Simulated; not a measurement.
# NaF (Villiaumite, Fm-3m): thermal expansion from first principles

How much does NaF (Villiaumite) expand with temperature?

What experiment has found for this phase:
- volume expansion coefficient 95.1 1e-6/K and heat capacity C_P per formula unit 46.9 J/mol/K near room temperature (given in “High-Throughput Prediction of Finite-Temperature Properties using the Quasi-Harmonic Approximation”, 2016, arXiv:1603.06924)
- volume expansion coefficient 102.6 1e-6/K near room temperature (given in “Descriptors for thermal expansion in solids”, 2017, arXiv:1701.03966)

Method: DFT PBEsol, scalar-relativistic, plane waves, PAW.

Report form: the programs' logs are mostly left out.

**1. The starting structure**

Symmetry: Fm-3m, No. 225, cubic system. Conventional cell: a = 4.640 Å, b = 4.640 Å, c = 4.640 Å, α = 90.00°, β = 90.00°, γ = 90.00°. Na has 6 F at 2.32 Å nearest. Nearest to F lie 6 Na at 2.32 Å. Farther neighbours and most contacts between anions are not listed.

**2. A first coarse run**

A cheap single point shows whether the cell is a metal or an insulator and how far it is from rest; that sets the k-mesh and the occupations of what follows.

File input.yaml:

```yaml
crystal:
  lattice:
    - [0.0, 2.32, 2.32]
    - [2.32, 0.0, 2.32]
    - [2.32, 2.32, 0.0]
  atoms:
    - { symbol: Na, position: [0.0, 0.0, 0.0] }
    - { symbol: F, position: [0.5, 0.5, 0.5] }
kpoints:
  mp_grid: { grid: [6, 6, 6] }
hamiltonian:
  xc: pbesol
scf:
  occupations: { method: gaussian, width: 0.1 }
output:
  forces: true
  stress: true
  eigenvalues: true
```

Started as:

```bash
$ dft run input.yaml --threads 4 --pin off --max-ram 8192MiB --backend cpu --events-out ev --progress --plain --runs-dir out
```

The job ended after 0.48 s (4 threads of Arm Neoverse N1, shared host; peak memory 0.25 GiB).

A gap read on the k-mesh alone can miss the band edges.

Numbers from this step:

```
pressure          : -0.3382 GPa
gap on the k-mesh : 6.162 eV
volume per atom   : 12.49 Å³
```

The start is under -0.34 GPa at this level and looks like an insulator or semiconductor on this mesh.

**3. Finding the static equilibrium**

Phonons are second derivatives about a minimum, so cell and atoms are relaxed first, inside the symmetry of the start.

input.yaml, the sections that differ from step 2:

```yaml
kpoints:
  mp_grid: { grid: [8, 8, 8] }
scf:
  occupations: { method: gaussian, width: 0.02 }
output:
  forces: true
  stress: true
  eigenvalues: true
  write_density: true
  write_potential: true
  elf: true
  volumetric_format: npy
relax:
  adjacent_minimum: "off"
  f_tol: 0.005
  max_steps: 80
  cell: { stress_tol: 0.05 }
# crystal, hamiltonian: as in step 2
```

It took 2.1 s on 4 threads; peak memory 0.28 GiB.

The steps of the relaxation:

```
step  energy less that of the first step (eV)  largest force component (eV/Å)  pressure (GPa)  volume (Å³)
   1                                   0.0000                          0.0000           -0.34        24.97
   2                                  -0.0003                          0.0000           -0.21        24.91
   3                                  -0.0007                          0.0000            0.00        24.82
  4*                                  -0.0004                          0.0000           -0.04        24.82
```

Relaxation steps marked * repeat the geometry before them on a plane-wave basis chosen anew for their cell, so energy and pressure can jump there.

Forces are held to the 48 operations that the run works with; a distortion that breaks them can't arise in this run.

```
conventional cell, symmetrised  before  after  change
                         a (Å)   4.640  4.630  -0.2 %
                         b (Å)   4.640  4.630  -0.2 %
                         c (Å)   4.640  4.630  -0.2 %
              volume (Å³/atom)   12.49  12.41  -0.6 %
```

The relaxed structure:

```cif
data_structure
_symmetry_space_group_name_H-M 'P 1'
_symmetry_Int_Tables_number 1
_cell_length_a 3.2740
_cell_length_b 3.2740
_cell_length_c 3.2740
_cell_angle_alpha 60.000
_cell_angle_beta 60.000
_cell_angle_gamma 60.000
_cell_volume 24.82
loop_
_atom_site_label
_atom_site_type_symbol
_atom_site_fract_x
_atom_site_fract_y
_atom_site_fract_z
_atom_site_occupancy
Na1 Na 0.00000 0.00000 0.00000 1
F2 F 0.50000 0.50000 0.50000 1
```

This step gave:

| Item | Value |
| --- | --- |
| pressure | -0.03604 GPa |
| gap on the k-mesh | 6.195 eV |
| volume per atom | 12.41 Å³ |

Valence density in the ac plane of the conventional cell at fractional y = 0.000, with atoms of Na and F within 0.2 Å of it. It is the smooth field of the valence electrons, not physical close to the nuclei.

Ten even steps from '0' (0 e/Å³) to '9' (18 e/Å³), each cell a mean:
```
73000135200015
10000011000001
00000000000000
00000000000000
00000000000000
21000034100002
62000179400015
52000157300013
10000011000001
00000000000000
00000000000000
00000000000000
41000022100003
94000156200017
```
Columns run along a (4.6 Å), rows up along c (4.6 Å), edges of the conventional cell, whose origin can differ from the input's. Atoms in or near the plane, at fractional coordinates: Na at (0.00, 0.00), Na at (0.50, 0.50), F at (0.50, 0.00), F at (0.00, 0.50).

Electrostatic potential energy in the ac plane of the conventional cell at fractional y = 0.000, with atoms of Na and F within 0.2 Å of it. With pseudopotentials it is smooth inside the atoms' cores, unlike the true potential.

Ten even steps from '_' (-61 eV) to '@' (8 eV), each cell a mean:
```
__--%%@@@@##----==@@@@@@**..
++##@@@@@@@@##**%%@@@@@@%%**
@@@@@@@@@@@@@@@@@@@@@@@@@@@@
@@@@@@@@@@@@@@@@@@@@@@@@@@@@
%%@@@@@@@@@@%%%%%%@@@@@@@@@@
==**@@@@@@##--::++%%@@@@%%==
--==%%@@@@++____::%%@@@@**--
--==@@@@@@**..__--%%@@@@##--
**%%@@@@@@%%**++##@@@@@@@@##
@@@@@@@@@@@@@@@@@@@@@@@@@@@@
@@@@@@@@@@@@@@@@@@@@@@@@@@@@
%%%%@@@@@@@@@@%%@@@@@@@@@@%%
::++%%@@@@%%====**@@@@@@##--
__::%%@@@@**----==%%@@@@++__
```
Columns run along a (4.6 Å; values clipped at the 3rd and 97th percentile), rows up along c (4.6 Å), edges of the conventional cell, whose origin can differ from the input's. Atoms in or near the plane, at fractional coordinates: Na at (0.00, 0.00), Na at (0.50, 0.50), F at (0.50, 0.00), F at (0.00, 0.50).

ELF in the ac plane of the conventional cell at fractional y = 0.000, with atoms of Na and F within 0.2 Å of it. It is the smooth field of the valence electrons, not physical close to the nuclei.

Values, 14 rows by 14 columns, each cell a mean:
```
0.42 0.58 0.31 0.07 0.53 0.79 0.72 0.66 0.79 0.72 0.24 0.10 0.52 0.49
0.55 0.45 0.11 0.05 0.41 0.71 0.79 0.80 0.77 0.60 0.17 0.04 0.30 0.52
0.11 0.06 0.02 0.03 0.18 0.41 0.53 0.55 0.47 0.29 0.06 0.01 0.04 0.10
0.26 0.22 0.13 0.04 0.03 0.05 0.07 0.07 0.06 0.03 0.02 0.06 0.17 0.24
0.74 0.67 0.47 0.13 0.02 0.11 0.31 0.35 0.23 0.05 0.03 0.29 0.60 0.72
0.76 0.79 0.67 0.22 0.06 0.45 0.58 0.54 0.56 0.23 0.06 0.47 0.77 0.79
0.55 0.76 0.74 0.26 0.11 0.55 0.42 0.28 0.54 0.35 0.07 0.55 0.80 0.66
0.66 0.79 0.72 0.24 0.10 0.52 0.49 0.42 0.58 0.31 0.07 0.53 0.79 0.72
0.80 0.77 0.60 0.17 0.04 0.30 0.52 0.55 0.45 0.11 0.05 0.41 0.71 0.79
0.55 0.47 0.29 0.06 0.01 0.04 0.10 0.11 0.06 0.02 0.03 0.18 0.41 0.53
0.07 0.06 0.03 0.02 0.06 0.17 0.24 0.26 0.22 0.13 0.04 0.03 0.05 0.07
0.35 0.23 0.05 0.03 0.29 0.60 0.72 0.74 0.67 0.47 0.13 0.02 0.11 0.31
0.54 0.56 0.23 0.06 0.47 0.77 0.79 0.76 0.79 0.67 0.22 0.06 0.45 0.58
0.28 0.54 0.35 0.07 0.55 0.80 0.66 0.55 0.76 0.74 0.26 0.11 0.55 0.42
```
Columns run along a (4.6 Å), rows up along c (4.6 Å), edges of the conventional cell, whose origin can differ from the input's. Atoms in or near the plane, at fractional coordinates: Na at (0.00, 0.00), Na at (0.50, 0.50), F at (0.50, 0.00), F at (0.00, 0.50).

**4. Tight relaxation**

The thresholds are tightened for a last relaxation ahead of the phonons, and where mesh or smearing change with them the cell follows.

File input.yaml:

```yaml
crystal:
  lattice:
    - [0.0, 2.3151008976, 2.3151008976]
    - [2.3151008976, 0.0, 2.3151008976]
    - [2.3151008976, 2.3151008976, 0.0]
  atoms:
    - { symbol: Na, position: [0.0, 0.0, 0.0] }
    - { symbol: F, position: [0.5, 0.5, 0.5] }
kpoints:
  mp_grid: { grid: [8, 8, 8] }
hamiltonian:
  xc: pbesol
scf:
  occupations: { method: fixed }
output:
  forces: true
  stress: true
  eigenvalues: true
relax:
  adjacent_minimum: "off"
  f_tol: 0.001
  max_steps: 60
  cell: { stress_tol: 0.01 }
```

The job ended after 1.9 s (4 threads; peak memory 0.27 GiB; 5.1 s of CPU time).

Little changed from the start: no atom moved by 0.005 Å and no cell edge by 0.1 %.

This step gave:

```
pressure          : -0.003591 GPa
gap on the k-mesh : 6.198 eV
volume per atom   : 12.40 Å³
```

The residual pressure is -0.0036 GPa, small enough for phonons.

**5. Relaxing at another setting**

The functional, the potentials or the cutoff change, so the crystal is relaxed again at the new setting.

input.yaml, the sections that differ from step 4:

```yaml
crystal:
  lattice:
    - [0.0, 2.3145907609, 2.3145907609]
    - [2.3145907609, 0.0, 2.3145907609]
    - [2.3145907609, 2.3145907609, 0.0]
  atoms:
    - { symbol: Na, position: [0.0, 0.0, 0.0] }
    - { symbol: F, position: [0.5, 0.5, 0.5] }
basis:
  ecutwfc: 550.0
# kpoints, hamiltonian, scf, output, relax: as in step 4
```

Wall time 1.3 s (4 threads); peak memory 0.28 GiB.

Little changed from the start: no atom moved by 0.005 Å and no cell edge by 0.1 %.

Numbers from this step:

- pressure: -0.006516 GPa
- gap on the k-mesh: 6.197 eV

The residual pressure is -0.0065 GPa, small enough for phonons.

**6. The quasi-harmonic study, cutoff 550 eV, k-mesh 8×8×8**

Thermal expansion follows from how the free energy of the vibrations (and of the electrons in a metal) changes with strain, so the program makes strained cells, their phonons and a fit in one run.

input.yaml, the sections that differ from step 5:

```yaml
output:
  eigenvalues: true
phonons:
  method: dfpt
  qmesh: [4, 4, 4]
  temperatures: { t_max: 800.0, t_step: 50 }
  thermal_expansion: {}
# crystal, kpoints, hamiltonian, scf, basis: as in step 5
# relax: removed
```

The job ended after 13 min (4 threads; peak memory 0.82 GiB).

Numbers from this step:

- pressure: -0.006515 GPa
- volume expansion coefficient at 298 K: 122.0 1e-6/K
- C_P at 298 K: 24.26 J/mol-atom/K
- entropy at 298 K: 27.46 J/mol-atom/K
- isothermal bulk modulus at 298 K: 39.98 GPa
- Grüneisen parameter at 298 K: 1.654
- volume at 298 K: 12.89 Å³/atom
- principal linear expansion coefficients at 298 K: 40.65, 40.65, 40.65 1e-6/K

Strained cells of the study; zero-point energy where phonons were solved; the pressures are stresses at a fixed cutoff and can carry an offset from the finite basis. Expansion cells, by row:

```
cell  |a| (Å)  |b| (Å)  |c| (Å)  V (Å³/atom)  E - E_lowest (meV/atom)  pressure, compression positive (GPa)  gap (eV)  zero-point energy (meV/atom)
   1    3.273    3.273    3.273         12.4                        0                                -0.023     6.197                             -
   2      3.3      3.3      3.3         12.7                    1.063                                -1.118     6.074                             -
   3    3.247    3.247    3.247        12.11                    1.083                                 1.201     6.323                             -
   4    3.273    3.273    3.273         12.4                        0                                -0.028     6.196                         40.58
   5     3.29     3.29     3.29        12.59                    0.429                                -0.728     6.119                         39.61
   6    3.305    3.305    3.305        12.76                    1.504                                -1.316      6.05                         38.75
   7    3.336    3.336    3.336        13.13                    5.819                                -2.441      5.91                         36.96
   8    3.368    3.368    3.368        13.51                    12.74                                -3.419     5.775                          35.2
   9      3.4      3.4      3.4        13.89                    22.07                                -4.263     5.645                         33.47
  10    3.432    3.432    3.432         14.3                    33.63                                -4.989     5.519                         31.75
  11    3.241    3.241    3.241        12.04                    1.696                                 1.524     6.355                             -
  12    3.257    3.257    3.257        12.22                    0.411                                 0.721     6.275                             -
  13     3.46     3.46     3.46        14.64                    44.96                                -5.516     5.417                             -
```

Quasi-harmonic; a, b, c are the run's own cell vectors. Expansion, by row:

```
T (K)  a (Å)  b (Å)  c (Å)  alpha (deg)  beta (deg)  gamma (deg)  cell volume (Å³/cell)  alpha_a (1e-6/K)  alpha_b (1e-6/K)  alpha_c (1e-6/K)  alpha_V (1e-6/K)  C_P (J/mol-atom/K)  C_V (J/mol-atom/K)  S (J/mol-atom/K)  B_T (GPa)  B_S (GPa)  Grueneisen  extrapolation  fit error (1e-6/K)
    0  3.292  3.292  3.292           60          60           60                  25.23                 0                 0                 0                 0                   0                   0                 0       46.1       46.1           -              0                   0
   50  3.292  3.292  3.292           60          60           60                  25.24              4.37              4.37              4.37             13.12               3.368               3.365             1.095      46.01      46.05       1.363              0                0.03
  100  3.294  3.294  3.294           60          60           60                  25.28             18.82             18.82             18.82             56.46               12.57               12.46             6.355      45.28      45.68       1.562              0                0.08
  150  3.298  3.298  3.298           60          60           60                  25.37             28.29             28.29             28.29             84.87               18.21               17.85             12.64      44.12      45.02       1.603              0                0.12
  200  3.304  3.304  3.304           60          60           60                  25.49             33.86             33.86             33.86             101.6               21.25               20.57             18.34       42.8      44.21       1.622              0                0.12
  250  3.309  3.309  3.309           60          60           60                  25.63             37.68             37.68             37.68               113               23.07               22.05             23.29       41.4      43.32       1.638              0                0.07
298.1  3.316  3.316  3.316           60          60           60                  25.78             40.65             40.65             40.65               122               24.26               22.89             27.46      39.98      42.39       1.654              0                0.16
  300  3.316  3.316  3.316           60          60           60                  25.78             40.76             40.76             40.76             122.3                24.3               22.91             27.61      39.93      42.35       1.654              0                0.16
  350  3.323  3.323  3.323           60          60           60                  25.95             43.58             43.58             43.58             130.7               25.25               23.45             31.43      38.39      41.32       1.672              0                0.35
  400   3.33   3.33   3.33           60          60           60                  26.12             46.41             46.41             46.41             139.2               26.05               23.81             34.85      36.76      40.22       1.691              0                0.51
  450  3.338  3.338  3.338           60          60           60                  26.31             49.45             49.45             49.45             148.3               26.81               24.06             37.97      35.05      39.05       1.712              0                0.54
  500  3.347  3.347  3.347           60          60           60                  26.51             52.88             52.88             52.88             158.6               27.58               24.24             40.83      33.22      37.79       1.735              0                0.34
  550  3.356  3.356  3.356           60          60           60                  26.73             56.92             56.92             56.92             170.8               28.41               24.38              43.5      31.25      36.42       1.762              0                0.32
  600  3.366  3.366  3.366           60          60           60                  26.97             61.88             61.88             61.88             185.7               29.37               24.48             46.01      29.11      34.93       1.793              0                1.25
  650  3.377  3.377  3.377           60          60           60                  27.23             68.26             68.26             68.26             204.8               30.54               24.56             48.41      26.76      33.27       1.829              0                2.36
  700  3.389  3.389  3.389           60          60           60                  27.53             76.95             76.95             76.95             230.9               32.08               24.62             50.72      24.11      31.41       1.874              0                2.77
  750  3.403  3.403  3.403           60          60           60                  27.88             89.81             89.81             89.81             269.4                34.3               24.68             53.01      21.05      29.26        1.93              0                0.82
  800   3.42   3.42   3.42           60          60           60                  28.29             111.6             111.6             111.6             334.9               37.99               24.72             55.33      17.37      26.69       2.005              0               23.89
```

Expansion coefficient against temperature; values in 1e-6/K:

```
temperature (K)  volume  principal 1
              0       0            0
             50    13.1         4.37
            100    56.5         18.8
            150    84.9         28.3
            200     102         33.9
            250     113         37.7
            298     122         40.6
            300     122         40.8
            350     131         43.6
            400     139         46.4
            450     148         49.5
            500     159         52.9
            550     171         56.9
            600     186         61.9
            650     205         68.3
            700     231         77.0
            750     269         89.8
            800     335          112
```

At 298 K the volume expansion is 122 × 10⁻⁶/K and B_T is 40.0 GPa.

(Continued in part 2 of 3.)

[Logs are printed without paths, hosts, clocks, repeated set-up lines and the standing remarks that a program may print on its own settings, such as how far it seeks lower states.]

[Hosts, paths, dates, database ids (printed as entryN), source tags and the programs' standing remarks are cut or masked in the printed files.]

[A step with changed settings may run another functional than the one named; its input shows which.]

[Pressures of single members of a volume series are the stress at the run's cutoff; with an incomplete basis they can lie off −dE/dV of the same runs, and they are not shown converged.]
